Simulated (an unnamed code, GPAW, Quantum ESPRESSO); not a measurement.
# Monolayer T-SnO2: surface electronic structure, part 6 of 8

How far below the vacuum do the levels of monolayer T-SnO2 lie, and where along the normal do they sit? Spin–orbit coupling is left out of the bands unless a step names it.

unnamed code, Quantum ESPRESSO 7.5 and GPAW 26.7.0; DFT, LDA, plane-wave PAW, default files, scalar-relativistic (the session's first sound run).

So far. Step 4 (Bands by layer): The largest force component on a free atom is 0.017 eV/Å, so the atoms are at rest for these settings too.

**9. The same cell in GPAW**

This step: DFT, LDA, PAW datasets of GPAW, plane waves, scalar-relativistic (GPAW 26.7.0).

GPAW, with its own PAW datasets and plane waves, is a further check on the main run's cell.

run.py reads:

```python
import json
import numpy as np
from ase import Atoms
from ase.parallel import paropen
from gpaw import GPAW, PW, FermiDirac, Mixer, MixerDif, setup_paths

atoms = Atoms(['O', 'Sn', 'O'],
              cell=[[3.230576, -0.0, 0.0], [-1.615288, 2.797761, 0.0], [0.0, 0.0, 17.031604]],
              scaled_positions=[[0.333333, 0.666667, 0.55638], [-0.0, -0.0, 0.5], [0.666667, 0.333333, 0.44362]],
              pbc=(True, True, True))
params = dict(mode=PW(500),
              xc='LDA',
              kpts={'size': (12, 12, 1), 'gamma': True},
              occupations=FermiDirac(0.02),
              nbands=-8,
              maxiter=200,
              txt='gs.txt',
              mixer=Mixer(0.05, 8, 80))
atoms.calc = calc = GPAW(**params)
atoms.get_potential_energy()
ef = calc.get_fermi_level()
nk, ns = len(calc.get_ibz_k_points()), calc.get_number_of_spins()
out = dict(free=atoms.get_potential_energy(force_consistent=True), ef=ef, nel=calc.get_number_of_electrons(), cell=atoms.cell[:], frac=atoms.get_scaled_positions(wrap=False),
           eig=[[calc.get_eigenvalues(k, s) for k in range(nk)] for s in range(ns)], forces=atoms.get_forces(apply_constraint=False))
out['v'] = calc.get_electrostatic_potential().mean(axis=(0, 1))
out['site_potential'] = calc.get_atomic_electrostatic_potentials()
dos = calc.dos(shift_fermi_level=False)
e = ef + np.arange(-30, 12, 0.05)
out['e'], out['dos'] = e - ef, dos.raw_dos(e, width=0.12)
kpts = [[0.333333, 0.333333, 0.0], [0.316667, 0.316667, 0.0], [0.3, 0.3, 0.0], [0.283333, 0.283333, 0.0], ..., [0.35, 0.3, 0.0]]  # list cut here
bands = calc.fixed_density(kpts=kpts, symmetry='off', txt='bands.txt', convergence={'bands': -2})
out['band_e'] = [[bands.get_eigenvalues(k, s) for k in range(len(kpts))] for s in range(ns)]
bands.write('bands.gpw', mode='all')
with paropen('out.json', 'w') as f:
    json.dump(out, f, default=lambda a: a.tolist())
```

Started as:

```console
> OMP_NUM_THREADS=1 mpirun -n 8 gpaw python run.py > run.log
```

Numbers of over 12 decimals in the logs are rounded to 6 here.

The program printed:

```text
__  _  _
 | _ |_)|_||  |
 |__||  | ||/\| - 26.7.0

units:  Angstrom and eV
cores:  8
OpenMP: True

Versions:

Paths:

Git-hashes:

OMP_NUM_THREADS: 1

Environment variables:
  GPAW_CPUPY:          False
  GPAW_DEBUG:          False
  GPAW_MPI_BACKEND:    cgpaw
  GPAW_MPI_OPTIONS:    None
  GPAW_NO_C_EXTENSION: False
  GPAW_NO_GPU_MPI:     False
  GPAW_TRACE:          False
  GPAW_USE_GPUS:       False

Input parameters:
  mode=PW(ecut=500.0),
  kpts=MonkhorstPack(size=(12, 12, 1), gamma=True),
  maxiter=200,
  mixer=Pulay(name='pulay', nmaxold=8, beta=0.05, weight=80, sigma=0.015, g_ss=None),
  nbands=-8,
  occupations=Occupations(name='fermi-dirac', width=0.02, fixmagmom=False),
  xc=XC(name='LDA')

Diagonalizing LCAO Hamiltonian
Converting LCAO to pw mode

         O

       Sn
            O

Atoms  # Å, Bohr magnetons
|   | symbol |         x |        y |        z |    initial magnetic moments |
|---|--------|-----------|----------|----------|-----------------------------|
| 0 |      O | -0.000002 | 1.865175 | 9.476044 | ( 0.0000,  0.0000,  0.0000) |
| 1 |     Sn |  0.000000 | 0.000000 | 8.515802 | ( 0.0000,  0.0000,  0.0000) |
| 2 |      O |  1.615290 | 0.932586 | 7.555560 | ( 0.0000,  0.0000,  0.0000) |

Unit cell  # Å
| periodic |         x |         y |         z |   lengths |     angles |
|----------|-----------|-----------|-----------|-----------|------------|
|      yes |  3.230576 | -0.000000 |  0.000000 |  3.230576 |  90.000000 |
|      yes | -1.615288 |  2.797761 |  0.000000 |  3.230576 |  90.000000 |
|      yes |  0.000000 |  0.000000 | 17.031604 | 17.031604 | 119.999999 |

Number of symmetries: 2
Symmetry operations  # r_c * U_cc + t_c -> r_c
|   | kind |            matrix            |
|---|------|------------------------------|
| 0 |  E   |  1, 0, 0,  0, 1, 0,  0, 0, 1 |
| 1 |  i   | -1, 0, 0,  0,-1, 0,  0, 0,-1 |

BZ-sampling:
  Number of BZ points: 144
  Number of IBZ points: 74

  Monkhorst-Pack size: [12, 12, 1]
  Monkhorst-Pack shift: [0.041667, 0.041667, 0.0]

K-points  # in reciprocal-cell coordinates
|     |                                coordinates |     weight |
|-----|--------------------------------------------|------------|
|   0 | ( -0.00000000,  -0.00000000,   0.00000000) | 0.00694444 |
|   1 | ( -0.00000000,   0.08333333,   0.00000000) | 0.01388889 |
|   2 | ( -0.00000000,   0.16666667,   0.00000000) | 0.01388889 |
|   3 | ( -0.00000000,   0.25000000,   0.00000000) | 0.01388889 |
|   4 | ( -0.00000000,   0.33333333,   0.00000000) | 0.01388889 |
|   5 | ( -0.00000000,   0.41666667,   0.00000000) | 0.01388889 |
|   6 | ( -0.00000000,   0.50000000,   0.00000000) | 0.00694444 |
|   7 | (  0.08333333,  -0.41666667,   0.00000000) | 0.01388889 |
|   8 | (  0.08333333,  -0.33333333,   0.00000000) | 0.01388889 |
|   9 | (  0.08333333,  -0.25000000,   0.00000000) | 0.01388889 |
| ... |                                            |            |
|  73 | (  0.50000000,   0.50000000,   0.00000000) | 0.00694444 |

Plane wave coefficients: 3930
Cutoff: 500.0 eV

Spin-components: 1 (collinear spins)
Bands:           21
Projectors:      16
Spin-degeneracy: 2
Datatype:        complex128

  Storage: CPU
  Wave functions: 96_596_640 bytes (12_074_580 per core)
  Projectors: 105_796_320 bytes (13_224_540 per core)

Parallelization:
  kpt:    8
  domain: 1
  band:   1

Density:
  Valence electrons: 26.0
  Components: 1
  Grid points: [18 18 90]
  Charge: 0.0  # |e|

Potential:
  Grid points: [18 18 90]

species:
  O:
    name:    Oxygen
    Z:       8.0
    valence: 6
    core:    2
    charge:  0.0  # [|e|]
    file:    O.LDA.gz
    compensation charges:
      type: gauss
      rc: 0.21  # [Å]
      lmax: 2
    cutoffs:
      filter: 1.17  # [Å]
      core: 0.83  # [Å]
    projectors
    | kind |    occ | energy [eV] | rcut [Å] |
    |------|--------|-------------|----------|
    |   2s |  2.000 |     -23.752 |    0.688 |
    |   2p |  4.000 |      -9.195 |    0.598 |
    |    s |        |       3.459 |    0.688 |
    |    p |        |      18.016 |    0.598 |
    |    d |        |       0.000 |    0.619 |

    Using partial waves for O as LCAO basis

  Sn:
    name:    Tin
    Z:       50.0
    valence: 14
    core:    36
    charge:  0.0  # [|e|]
    file:    Sn.LDA.gz
    compensation charges:
      type: gauss
      rc: 0.38  # [Å]
      lmax: 2
    cutoffs:
      filter: 2.23  # [Å]
      core: 2.35  # [Å]
    projectors
    | kind |    occ | energy [eV] | rcut [Å] |
    |------|--------|-------------|----------|
    |   5s |  2.000 |     -10.799 |    1.201 |
    |   5p |  2.000 |      -3.869 |    1.270 |
    |   4d | 10.000 |     -25.910 |    1.185 |
    |    s |        |      16.413 |    1.201 |
    |    p |        |      23.342 |    1.270 |
    |    d |        |       1.302 |    1.185 |

    Using partial waves for Sn as LCAO basis

Reference energy: -171921.402948  # eV

eigensolver:
  PPCG
  Converge bands: occupied
  niter=2

density mixing:
  Pulay-Mixer
  Linear mixing parameters: 0.05
  Old densities: 8
  Fourier metric: weight=80, sigma=0.015

occupation numbers:
  Fermi-Dirac:
    width: 0.0200  # eV

poisson solver:
  ecut: 4000.0  # eV

xc functional:
  name: None

convergence criteria:
- Maximum [total energy] change in last 3 cyles: 0.0005 eV / valence electron
- Maximum integral of absolute [dens]ity change: 0.0001 electrons / valence electron
- Maximum integral of absolute [eigenst]ate change: 4e-08 eV^2 / valence electron
maximum number of iterations: 200

SCF iterations
|iter     |      energy | eigst |  dens |
|---------|-------------|-------|-------|
|iter:   1|  -23.010808 | +0.22 |       |
|iter:   2|  -22.293998 | -1.46 | -0.90 |
|iter:   3|  -20.417319 | -0.81 | -0.95 |
|iter:   4|  -20.383090 | -2.14 | -1.36 |
|iter:   5|  -20.320889 | -2.50 | -1.50 |
|iter:   6|  -20.321913 | -3.63 | -2.50 |
|iter:   7|  -20.320823c| -4.37 | -2.55 |
|iter:   8|  -20.320872c| -4.81 | -2.99 |
|iter:   9|  -20.320825c| -5.24 | -3.32 |
|iter:  10|  -20.320821c| -6.31 | -3.75 |
|iter:  11|  -20.320821c| -7.30 | -4.04c|
|iter:  12|  -20.320821c| -8.18c| -4.66c|

Converged in 12 steps
Energy contributions relative to reference atoms: (reference = -171921.402948)

Energy contributions:
  Kinetic:          22.827413
  Coulomb:         -19.563663
  Zero:             -0.289953
  External:          0.000000
  Xc:              -23.294617
  Entropy:          -0.000000
  Spinorbit:         0.000000
  ----------------------------
  Free energy:     -20.320821
  Extrapolated:    -20.320821

dipole moment: (-5.341006, -9.250894, 0.000014)  # |e|*Ang

Fermi level: -4.799
Eigenvalues  # (at kpt = [-0.000, -0.000, 0.000])
| band index |      eig [eV] | occ [0-2] |
|------------|---------------|-----------|
|          0 |       -25.114 |     2.000 |
|        ... |               |           |
|          5 |       -23.001 |     2.000 |
|          6 |       -21.121 |     2.000 |
|          7 |        -8.604 |     2.000 |
|          8 |        -6.628 |     2.000 |
|          9 |        -6.628 |     2.000 |
|         10 |        -6.134 |     2.000 |
|         11 |        -6.134 |     2.000 |
|         12 |        -5.995 |     2.000 |
|         13 |        -2.755 |     0.000 |
|         14 |         0.383 |     0.000 |
|         15 |         2.842 |     0.000 |
|         16 |         3.035 |     0.000 |
|         17 |         3.802 |     0.000 |
|         18 |         4.957 |     0.000 |
|         19 |         5.786 |     0.000 |
|         20 |         5.786 |     0.000 |

Gap: 2.518 eV
Transition (v -> c):
  (s=0, k=42, n=12, [0.25, 0.50, 0.00]) -> (s=0, k=0, n=13, [-0.00, -0.00, 0.00])
Direct/indirect transitions are different
Direct gap: 3.240 eV
Transition at: (s=0, k=0, n=12, [-0.00, -0.00, 0.00])

Forces  # eV/Ang
|        x |        y |        z |
|----------|----------|----------|
|  0.00003 | -0.00001 | -0.16830 |  # O    0
|  0.00000 |  0.00000 |  0.00000 |  # Sn   1
| -0.00003 |  0.00001 |  0.16830 |  # O    2

```

Numbers from this step:

| Property | Result |
| --- | --- |
| free energy | -20.32 eV |
| Fermi energy | -4.799 eV |
| gap on the k-mesh | 2.518 eV |
| ionisation potential, upper face | 8.467 eV |
| upper vacuum level less the lowest empty level (Kohn–Sham affinity) | 5.949 eV |
| ionisation potential, lower face | 8.467 eV |

A(k,E), total over k along the path and E. Zero: valence-band maximum.

Ten even steps from '_' (0.0 eV⁻¹) to '@' (5.3 eV⁻¹), each cell a mean:
```
________________::______________--__________________________
__________________::..________::____________________________
____________________..::__..::______________________________
________________________::..________________________________
____________________________________________________________
____________________________________________________________
____________________________________________________________
__....::..____________________________________________....__
**++====--------------..__..------++++++++++++++++**++==++**
________..::--========##@@##==----....______....____________
__________::::::::::--++****==--::----::--::::::::::________
______::::______..==**..__..++==..__________________::..____
..::--______------::__________::----::________________..::..
::____..::--..::::______________..::..::--::..____________::
::--::::____--..____::--::--::______::::__..::::--::--..::--
==------::::____..--..________::..____..::::______..--======
______________..::______________..::________::----..________
____________....__________________....______________________
__________::::______________________..::____________________
________--..____________________________::::________________
::::--::__________________________________..--::----::--::::
..________________________________________________________..
```
Columns: k along the path (Å⁻¹) from 0 to 3.07; rows upwards: E (eV) from -7.23 to 4.08.

Peaks of A(k,E) at the labelled points: for each region the eleven nearest the zero at most, each over 6 % of that point's highest, and the highest may be left out; weight and spread sum the levels within three half widths or 0.3 eV, so near peaks share levels. Peaks of the spectral function, the first 40 of 45 rows:

| point | weight on | E (eV) | A (1/eV) | weight near the peak | rms spread of levels (eV) |
| --- | --- | --- | --- | --- | --- |
| K | total | -6.73 | 6.239 | 1 | 0 |
| K | total | -3.67 | 12.57 | 2 | 0 |
| K | total | -2.65 | 6.366 | 1 | 0 |
| K | total | -0.13 | 12.5 | 2 | 0 |
| K | top | -6.73 | 0.124 | 0.02 | 0 |
| K | top | -3.67 | 0.636 | 0.101 | 0 |
| K | top | -2.65 | 0.283 | 0.044 | 0 |
| K | top | -0.13 | 1.272 | 0.204 | 0 |
| K | middle | -6.73 | 2.481 | 0.398 | 0 |
| K | middle | -3.67 | 3.385 | 0.539 | 0 |
| K | middle | -2.65 | 0.675 | 0.105 | 0 |
| K | middle | -0.13 | 2.567 | 0.411 | 0 |
| Γ | total | -3.33 | 6.296 | 1 | 0 |
| Γ | total | -1.35 | 12.48 | 2 | 0 |
| Γ | total | -0.87 | 13.44 | 3 | 0.065 |
| Γ | total | -0.73 | 7.958 | 3 | 0.065 |
| Γ | total | 2.51 | 6.349 | 1 | 0 |
| Γ | top | -3.33 | 0.503 | 0.08 | 0 |
| Γ | top | -1.35 | 0.258 | 0.041 | 0 |
| Γ | top | -0.85 | 0.363 | 0.165 | 0.061 |
| Γ | top | -0.73 | 0.806 | 0.165 | 0.061 |
| Γ | top | 2.51 | 0.561 | 0.088 | 0 |
| Γ | middle | -3.33 | 2.32 | 0.369 | 0 |
| Γ | middle | -1.35 | 2.435 | 0.39 | 0 |
| Γ | middle | -0.87 | 2.434 | 0.682 | 0.069 |
| Γ | middle | -0.73 | 2.423 | 0.682 | 0.069 |
| Γ | middle | 2.51 | 2.35 | 0.37 | 0 |
| M | total | -6.45 | 6.342 | 1 | 0 |
| M | total | -4.29 | 6.376 | 1 | 0 |
| M | total | -3.21 | 6.241 | 1 | 0 |
| M | total | -1.13 | 6.236 | 1 | 0 |
| M | total | -0.41 | 6.595 | 2 | 0.12 |
| M | total | -0.17 | 6.604 | 2 | 0.12 |
| M | top | -6.45 | 0.179 | 0.028 | 0 |
| M | top | -4.29 | 0.329 | 0.052 | 0 |
| M | top | -3.21 | 0.134 | 0.021 | 0 |
| M | top | -1.13 | 0.648 | 0.104 | 0 |
| M | top | -0.41 | 0.244 | 0.152 | 0.099 |
| M | top | -0.17 | 0.761 | 0.152 | 0.099 |
| M | middle | -6.45 | 2.276 | 0.359 | 0 |

From the valence-band maximum. Table of planar mean, electrostatic potential by z:

```csv
z (Å),"planar mean, electrostatic potential (eV)"
0,8.47
1,8.47
2,8.47
3,8.47
4,8.46
5,8.46
6,8.36
7,4.81
8,-10.6
9,-11.1
10,4.32
11,8.35
12,8.46
13,8.46
14,8.47
15,8.47
16,8.47
```

The DOS has structure finer than the step of the table below, so its rows give means over 1 eV, whole bins alone (the curve runs from -21.7 to 7.92 eV). Peaks (eV: height): -19.4: 19.9, -14.8: 3.93, -4.0: 3.49, -1.3: 4.54, -0.1: 6.53.

The DOS by E, zero at the valence-band maximum; means over each step:

```
E (eV)  DOS (states/eV/cell)
   -21                0.0313
   -20                  4.50
   -19                  5.47
   -18                 0.247
   -17                  1.13
   -16                 0.772
   -15                  1.82
   -14                0.0273
   -13                     0
   -12                     0
   -11                     0
   -10                     0
    -9                     0
    -8                     0
    -7                 0.327
    -6                 0.940
    -5                 0.445
    -4                  1.84
    -3                  1.72
    -2                  1.33
    -1                  2.44
     0                  2.96
     1                     0
     2               0.00634
     3                 0.145
     4                 0.296
     5                 0.751
     6                  1.05
     7                 0.878
```

Levels are drawn here with a half width of 0.05 eV, so heights of A(k,E) don't compare between steps with other widths.

(Part 6 of 8 ends here.)

[Logs are printed without paths, hosts, clocks, repeated set-up lines and the standing remarks that a program may print on its own settings, such as how far it seeks lower states.]

[Hosts, paths, dates, database ids (printed as entryN), source tags and the programs' standing remarks are cut or masked in the printed files.]

[Maps of the electrostatic potential energy from the unnamed code leave out the sawtooth potential of an applied field or a dipole correction, so their vacuum need not be flat; work functions include it.]
